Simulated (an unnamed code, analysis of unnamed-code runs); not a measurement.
# A defect in a sheet: F_I in monolayer YI3, part 3 of 3

Question: what does F_I cost in monolayer YI3, which spin state does it take, and where do its states lie against the vacuum level? Model: a cell of 32 host atoms with 1 I taken out and 1 F put in, with vacuum above and below.

unnamed code; plane-wave PAW DFT, PBE; supercells relaxed in a periodic cell with vacuum, the primitive cell and the final single points with the Coulomb interaction cut along the normal.

So far. Step 4 (Band edges against the vacuum level): The band edges were searched for over the zone, on the density of this mesh. The valence top lies 6.62 eV and the conduction bottom 3.48 eV below the vacuum level: a gap of 3.14 eV. Step 5 (Relaxing the neutral defect): With the common shift of the atoms taken out, the largest displacement is 1.20 Å, and the sheet with its defect is 0.41 Å thicker than the perfect one.

## (6) Energies and states on the vacuum scale

Level of this step: plane-wave PAW DFT, PBE, Coulomb cut-off along the normal; single point of a defect in a monolayer on the structure relaxed with PBE (unnamed code).

Single points with the cut-off give energies without the images along the normal, and levels against the vacuum; the images in the plane remain.

The cell differs from the one that the last finished run ended in (c 18.000 → 34.000 Å).

The input, q0.point.pbe/input.yaml:

```yaml
crystal:
  lattice:
    - [15.41521775, 0.0, 0.0]
    - [-7.70760888, 13.34997018, 0.0]
    - [0.0, 0.0, 34.0]
  atoms:
    - { symbol: "Y", position: [0.0079437, 0.16381686, 0.50142084] }
    - { symbol: "Y", position: [0.34603665, 0.35148969, 0.49803293] }
    - { symbol: I, position: [-0.00042318, 0.49934879, 0.55213041] }
    - { symbol: I, position: [0.36753114, 0.2076256, 0.55454257] }
    - { symbol: I, position: [0.17638115, 0.3273058, 0.5513821] }
    - { symbol: I, position: [0.34346241, 0.49920073, 0.43839382] }
    - { symbol: I, position: [0.50002677, 0.32916653, 0.44934099] }
    - { symbol: I, position: [0.17709749, 0.18010126, 0.45046857] }
    - { symbol: "Y", position: [0.00928429, 0.66605881, 0.50101848] }
    - { symbol: "Y", position: [0.34322191, 0.83463457, 0.50143518] }
    - { symbol: I, position: [-0.01126507, 0.99512111, 0.55412574] }
    - { symbol: I, position: [0.34808876, 0.67105728, 0.55132414] }
    - { symbol: I, position: [0.17526663, 0.81913738, 0.55360506] }
    - { symbol: I, position: [0.35327927, 1.00407655, 0.45134178] }
    - { symbol: I, position: [0.49620459, 0.81854661, 0.45047605] }
    - { symbol: I, position: [0.17678613, 0.68441189, 0.4480974] }
    - { symbol: "Y", position: [0.50823512, 0.17299274, 0.50239898] }
    - { symbol: "Y", position: [0.84264439, 0.33250539, 0.501045] }
    - { symbol: F, position: [0.45025676, 0.49929057, 0.52243922] }
    - { symbol: I, position: [0.85566038, 0.17954734, 0.55363948] }
    - { symbol: I, position: [0.67904836, 0.32348946, 0.55397399] }
    - { symbol: I, position: [0.85601292, 0.49921493, 0.44880732] }
    - { symbol: I, position: [0.99176368, 0.31414989, 0.44812095] }
    - { symbol: I, position: [0.67197856, 0.18019618, 0.45000099] }
    - { symbol: "Y", position: [0.49368663, 0.64705163, 0.49796996] }
    - { symbol: "Y", position: [0.83436084, 0.82551456, 0.50233685] }
    - { symbol: I, position: [0.49276704, 1.00326999, 0.55418271] }
    - { symbol: I, position: [0.85457419, 0.67490468, 0.55389996] }
    - { symbol: I, position: [0.65901441, 0.79098247, 0.55446235] }
    - { symbol: I, position: [0.84851195, 0.99453089, 0.45130566] }
    - { symbol: I, position: [0.9908698, 0.81823174, 0.44993361] }
    - { symbol: I, position: [0.66995154, 0.66946784, 0.44923472] }
  periodic: [true, true, false]
basis:
  ecutwfc: 420
  xc_grid: 2
hamiltonian:
  xc: pbe
kpoints:
  mp_grid: { grid: [2, 2, 1] }
scf:
  occupations: { method: fixed }
  max_iter: 100
output:
  forces: true
  eigenvalues: true
  eigenstates: { localisation: true }
  populations: true
  band_densities: [{ bands: [v1, v1] }, { bands: [c1, c1] }]
  dos: { e_range: [-4, 4], de: 0.05, method: smearing }
  write_density: true
  write_potential: true
  volumetric_format: npy
checkpoint:
  write: "../q0.point.pbe.run"
  compress: false
  write_wavefunctions: false
  write_every: 100000
```

On the command line:

```sh
$ dft run input.yaml --threads 8 --pin off --max-ram 13189MiB --backend cpu --events-out ev --progress --plain --runs-dir out
```

Numbers of over 12 decimals in the logs are rounded to 6 here.

What it wrote:

```text
[...]
Crystal: 32 atoms, lattice volume = 6996.952 Å³
Basis set: ecut = 420 eV, 136829 PW (Γ), exchange–correlation on 216×216×480 points (8 copies of the dense FFT grid, shifted against one another)
Bands: 292, of which v1, the nominal top of the filled ones, is band 243 counted from 1 (242 counted from 0)
Symmetry: 1 space group operations
[...]
k-points: 4
[...]
SCF iter   1: F=—  HF=-204441.501385 eV  |F-HF|=—  |Δ(HF+E_count)|=         —  Δρ=4.82e-4  dr2=2.00e-2  ethr=1.77e-3  ⟨swp⟩=6.0  Hψ=4161  notcnv=0  defer=173
[...]
SCF iter   8: F=-204441.480382 eV  HF=-204441.480381 eV  |F-HF|=1.00e-6  |Δ(HF+E_count)|=   1.26e-6  Δρ=1.29e-6  dr2=9.03e-8  ethr=2.06e-11  ⟨swp⟩=33.0  Hψ=14262  notcnv=0
SCF 1 converged in 8 iterations: F = -204441.480382 eV  dr2 = 9.03e-8
[...]
SCF converged after 8 iterations
the last check of whether an eigenvalue changes by more than its tolerance under the output density was not made (no_room)
Free energy (F): -204441.480382 eV
[...]
Internal energy: -204441.480382 eV  (E = F + TS)
E sigma→0 (E₀):  -204441.480382 eV
Fermi energy:    -6.605327 eV
[...]
--- Forces (eV/Å), atoms counted from 1 ---
  atom   1  Y     -0.00211451     0.00411521    -0.00454151
  atom   2  Y      0.00427812    -0.00589244    -0.00582690
  [... 1 atom left out ...]
  atom   4  I     -0.00345210     0.00235845     0.00132068
  atom   5  I     -0.00090190     0.00154979     0.00056772
  atom   6  I     -0.00101740    -0.00036819     0.00170226
  atom   7  I     -0.00123871    -0.00271453    -0.00417081
  [... 4 atoms left out ...]
  atom  12  I      0.00013760    -0.00220675     0.00163430
  [... 6 atoms left out ...]
  atom  19  F     -0.00037501     0.00221985     0.00922913
  [... 5 atoms left out ...]
  atom  25  Y      0.00426600     0.00400583    -0.00348106
  [... 3 atoms left out ...]
  atom  29  I     -0.00097671    -0.00191437     0.00187239
  [... 2 atoms left out ...]
  atom  32  I      0.00086601     0.00349603    -0.00318231
  max |Σ_I F_I| component: 4.68e-5 eV/Å
--- Band table (eV) ---
[...]
[... further k-points left out ...]
  ° read free of the cell's end (the report's vacuum.weakly_bound_levels)
--- Löwdin populations: 32 sites ---
  site symbol       q [e]
     0      Y     10.2896
     1      Y     10.1224
  [... 1 atom left out ...]
     3      I     17.2078
     4      I     17.2050
     5      I     17.2040
     6      I     17.1994
  [... 4 atoms left out ...]
    11      I     17.2049
  [... 6 atoms left out ...]
    18      F      7.4434
  [... 5 atoms left out ...]
    24      Y     10.1228
  [... 3 atoms left out ...]
    28      I     17.2078
  [... 2 atoms left out ...]
    31      I     17.1993
  spilling = 0.002134 (of n_electrons = 486.000000)
--- Band densities, each state counted as filled ---
  window                                       electrons  max residual (eV)  cut levels
  bands: [v1, v1]                               2.000000             2.9e-9           1
  bands: [c1, c1]                               2.000000             2.6e-4           0
```

Run time: 3 min. Hardware: 8 threads of Arm Neoverse V2, shared host; peak memory 12 GiB; 22 min of CPU time.

With the cut-off the largest force on the relaxed structure is 0.009 eV/Å, so the structure stays at rest.

From eigenstates.tsv, first k-point; energies on the run's zero. The participation number counts the atoms that a state is spread over, of 32; bands count from 0.

```tsv
spin	band	energy (eV)	occupation	participation	largest share on	share
both	237	-6.802	2.00	11.7	I13	0.14
both	238	-6.737	2.00	13.4	I6	0.19
both	239	-6.727	2.00	16.0	I15	0.10
both	240	-6.621	2.00	17.7	I15	0.11
both	241	-6.615	2.00	16.2	I31	0.08
both	242	-6.605	2.00	19.2	I3	0.11
both	243	-3.427	0.00	13.0	Y9	0.13
both	244	-3.419	0.00	14.8	Y1	0.12
both	245	-3.418	0.00	12.3	Y18	0.17
both	246	-3.371	0.00	12.5	Y17	0.13
both	247	-3.351	0.00	13.0	Y1	0.13
```

Under PBE at the first k-point of a 2×2×1 Γ-centred mesh, the highest filled state is spread over 19 of 32 atoms, and the lowest empty one, 3.18 eV above it, is spread over 13 of 32 atoms.

Valence electrons by atom (Löwdin), nearest atoms first, with the excess over far atoms of the same element, which can also hold differences between inequivalent host sites (the log counts sites from 0):

```tsv
atom	distance from the centre (Å)	electrons	excess
F19	1.24	7.443	-
Y25	2.94	10.123	-0.175
Y2	2.95	10.122	-0.175
I29	3.89	17.208	0.018
I4	3.91	17.208	0.018
I12	4.31	17.205	0.015
I5	4.32	17.205	0.015
I32	4.35	17.199	0.009
```

Smooth density of the highest filled band in the cb plane at fractional x = 0.500, through the centre, with atoms of I and Y within 0.45 Å of it.

Ten even steps from '0' (-0.03 × 1e-3 Å⁻³) to '9' (3.25 × 1e-3 Å⁻³), each cell a mean:
```
00000000000000000001211011000000000000000000
00000000000000000000011110000000000000000000
00000000000012331000000000000000000000000000
00000000001004464100000000000000000000000000
00000000012039354100000000000000000000000000
00000000001211222100000000000000000000000000
00000000000000000000000000000000000000000000
00000000000000000010000000000000000000000000
00000000000000001000000000000000000000000000
00000000000000000000000000000000000000000000
00000000000000000000000000000000000000000000
00000000000000000000000000000000000000000000
00000000000000000000000000000000000000000000
00000000000011000000000000000000000000000000
00000000001222110000000000000000000000000000
00000000000023000000001000000000000000000000
00000000000012110000122221000000000000000000
00000000000122210001234321000000000000000000
00000000000000000012222210000000000000000000
00000000000000000110000000000000000000000000
00000000000001101100000000000000000000000000
00000000000111111100112110000000000000000000
00000000000011110001344432000000000000000000
00000000000000000001319812100000000000000000
```
Columns run along c (16.0 Å, from fractional 0.32 to 0.79 of the cell), rows up along b (15.4 Å). Atoms in or near the plane, at fractional coordinates: I at (0.45, 0.33), I at (0.45, 0.82), Y at (0.50, 0.17), Y at (0.50, 0.65), I at (0.55, 0.00).

Smooth density of the lowest empty band in the cb plane at fractional x = 0.500, through the centre, with atoms of I and Y within 0.45 Å of it.

Values in units of 1e-2 Å⁻³, 13 rows by 16 columns, each cell a mean:
```
0.0 0.0 0.0 0.0 0.0 0.0 0.1 0.2 0.1 0.1 0.0 0.0 0.0 0.0 0.0 0.0
0.0 0.0 0.0 0.0 0.0 0.0 0.1 0.2 0.1 0.0 0.0 0.0 0.0 0.0 0.0 0.0
0.0 0.0 0.0 0.0 0.0 0.0 0.0 0.1 0.0 0.0 0.0 0.0 0.0 0.0 0.0 0.0
0.0 0.0 0.0 0.0 0.1 0.1 0.3 0.7 0.1 0.0 0.0 0.0 0.0 0.0 0.0 0.0
0.0 0.0 0.0 0.0 0.2 1.2 0.7 0.9 0.1 0.0 0.0 0.0 0.0 0.0 0.0 0.0
0.0 0.0 0.0 0.0 0.1 0.7 0.2 0.0 0.0 0.0 0.0 0.0 0.0 0.0 0.0 0.0
0.0 0.0 0.0 0.0 0.0 0.1 0.0 0.0 0.0 0.0 0.0 0.0 0.0 0.0 0.0 0.0
0.0 0.0 0.0 0.0 0.1 0.2 0.0 0.0 0.0 0.0 0.0 0.0 0.0 0.0 0.0 0.0
0.0 0.0 0.0 0.2 0.1 0.1 0.0 0.0 0.0 0.0 0.0 0.0 0.0 0.0 0.0 0.0
0.0 0.0 0.0 0.0 0.1 0.1 0.6 0.3 0.1 0.0 0.0 0.0 0.0 0.0 0.0 0.0
0.0 0.0 0.0 0.0 0.6 3.3 2.0 3.4 0.8 0.1 0.0 0.0 0.0 0.0 0.0 0.0
0.0 0.0 0.0 0.0 0.3 1.0 1.5 0.8 0.4 0.0 0.0 0.0 0.0 0.0 0.0 0.0
0.0 0.0 0.0 0.0 0.0 0.1 0.2 0.0 0.1 0.2 0.0 0.0 0.0 0.0 0.0 0.0
```
Columns run along c (16.0 Å, from fractional 0.32 to 0.79 of the cell), rows up along b (15.4 Å). Atoms in or near the plane, at fractional coordinates: I at (0.45, 0.33), I at (0.45, 0.82), Y at (0.50, 0.17), Y at (0.50, 0.65), I at (0.55, 0.00).

Valence density in the cb plane at fractional x = 0.500, through the centre, with atoms of I and Y within 0.45 Å of it. It is the smooth field of the valence electrons, not physical close to the nuclei.

Ten steps, logarithmic in the rise over the least value, from '0' (0 e/Å³) to '9' (14 e/Å³), each cell a mean:
```
00000000000000000012358753100000000000000000
00000000000001000001123221000000000000000000
00000000001233321000000000000000000000000000
00000000013588742100000000000000000000000000
00000000013699842100000000000000000000000000
00000000012345432100000000000000000000000000
00000000000112222221100000000000000000000000
00000000000000146664210000000000000000000000
00000000000000246665300000000000000000000000
00000000000000124543100000000000000000000000
00000000000000000123320000000000000000000000
00000000000000000134421000000000000000000000
00000000000000000011110000000000000000000000
00000000000111110000000000000000000000000000
00000000012344321000000000000000000000000000
00000000023699742100000000000000000000000000
00000000023699742100000000000000000000000000
00000000012334322110000000000000000000000000
00000000000111123443210000000000000000000000
00000000000000136666410000000000000000000000
00000000000000125665310000000000000000000000
00000000000000011232222211000000000000000000
00000000000000000012346542100000000000000000
00000000000000000012479974200000000000000000
```
Columns run along c (16.0 Å, from fractional 0.32 to 0.79 of the cell), rows up along b (15.4 Å). Atoms in or near the plane, at fractional coordinates: I at (0.45, 0.33), I at (0.45, 0.82), Y at (0.50, 0.17), Y at (0.50, 0.65), I at (0.55, 0.00).

Formation energy from total energies, with I (solid I2 (Cmce)) and F (F2 molecule) as references:

```tsv
total moment (μB)	formation energy (eV)
0	-3.29
```

At the limits that the elements set: -3.29 eV (I-rich) and -5.22 eV (Y-rich); other compounds of these elements are not counted.

## (7) Outcome

* valence top of the perfect sheet below vacuum: 6.62 eV
* gap of the perfect sheet (PBE): 3.14 eV
* largest displacement, common shift taken out: 1.20 Å
* atoms nearest to the centre: F 1.24, Y 2.94, Y 2.95, I 3.89, I 3.91, I 4.31, I 4.32, I 4.35, I 4.35 Å
* formation energy, elements as references (PBE): -3.29 eV
* moment of the lowest state among those obtained: 0 μB
* levels over 0.1 eV inside the gap, on about a quarter of the atoms or fewer: 0

**Reading.** Under PBE the neutral defect costs -3.29 eV against the perfect sheet and the elements' reference phases, so it is downhill from them, without spin polarisation, the only state obtained. At the first k-point no level inside the gap and clear of its edges is confined to about a quarter of the atoms or fewer. Keep in mind: the images lie 15.4 Å apart in the plane; semilocal functionals make the gap too small and spread bound carriers; Kohn–Sham levels are not transition levels, and excitons, strong in sheets, are left out; spin–orbit coupling, which matters for the heavy atoms here, is left out; the binding of the gas molecule that sets a chemical potential is uncorrected; a free-standing sheet, no substrate.

[Logs are printed without paths, hosts, clocks, repeated set-up lines and the standing remarks that a program may print on its own settings, such as how far it seeks lower states.]

[Hosts, paths, dates, database ids (printed as entryN), source tags and the programs' standing remarks are cut or masked in the printed files.]

[Maps of the electrostatic potential energy from the unnamed code leave out the sawtooth potential of an applied field or a dipole correction, so their vacuum need not be flat.]
